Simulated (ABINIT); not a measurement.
Two runs on BiOCl (P4/nmm).

```xyz
6
Lattice="3.8855 0.0000 0.0000 0.0000 3.8855 0.0000 0.0000 0.0000 7.3489" Properties=species:S:1:pos:R:3 pbc="T T T"
Bi    1.9428    0.0000    2.4181
Bi    0.0000    1.9428    4.9308
Cl    0.0000    1.9428    1.0818
Cl    1.9428    0.0000    6.2671
O     0.0000    0.0000    3.6744
O     1.9428    1.9428    3.6744
```

The cell and positions come from the Crystallography Open Database and are kept as given unless a step says otherwise. Spin-orbit coupling is left out unless a run names it.

The first (ABINIT, G0W0 on PBEsol, norm-conserving files, 4×4×2 mesh, 109 bands, screening to 106.1 eV, Godby-Needs plasmon pole) moved the gap on the mesh from 2.62 eV to 3.75 eV.

**Question.** What gap does the second give (ABINIT, evGW on PBEsol, norm-conserving files, 4×4×2 mesh, 109 bands, screening to 106.1 eV, Godby-Needs plasmon pole, carried to self-consistency)?

4.02 eV, that is +0.27 eV from the first. Updating W too weakens the screening and widens the gap further.

A denser mesh or path gives a starting gap of 2.55 eV: the GW mesh misses a band edge, so its gaps are not the fundamental one.

The 4×4×2 mesh is coarse for this cell, which bears on the long-range parts of exchange and screening.

Wall times in the study that this comes from, which may hold more runs than are used here (ABINIT, PBEsol, BiClO, 6 atoms, k-mesh 4×4×2, cutoff 42 Ha), all on 4 MPI ranks of Arm Neoverse V1, shared host:

| run | bands | screening cutoff | frequencies | runs | wall time |
| --- | --- | --- | --- | --- | --- |
| SCF | – | – | – | 1 | 70 s |
| states at fixed density | 119 | – | – | 1 | 2.3 min |
| screening | 109 | 3.9 Ha | plasmon pole | 1 | 3.3 min |
| G0W0 self-energy | 109 | 3.9 Ha | plasmon pole | 1 | 29 s |
| screening, one cycle | 109 | 3.9 Ha | plasmon pole | 6 | 74 s to 2.3 min each |
| evGW self-energy, one cycle | 109 | 3.9 Ha | plasmon pole | 3 | 12 min each |

Each time is that of one step. Some steps read the files of earlier runs, which need not all be listed here.

[Paths, hosts, dates, memory and timing lines, banners, echoed tables and standing remarks are left out of the program output.]

[Logs are printed without paths, hosts, clocks, repeated set-up lines and the standing remarks that a program may print on its own settings, such as how far it seeks lower states.]

[Runs of the session that timed out or met a known fault of the program may be left out.]

[Hosts, paths, dates, database ids (printed as entryN), source tags and the programs' standing remarks are cut or masked in the printed files.]

[G0W0 gaps are taken among the corrected bands and points alone; a level outside them can change the order at an edge.]

[Where the unnamed code stands beside ABINIT at settings called matched, ABINIT's density can come from a denser mesh and the files from another edition; pairs whose starting gaps differed by over 0.03 eV were left out, so agreement reads better than it is.]
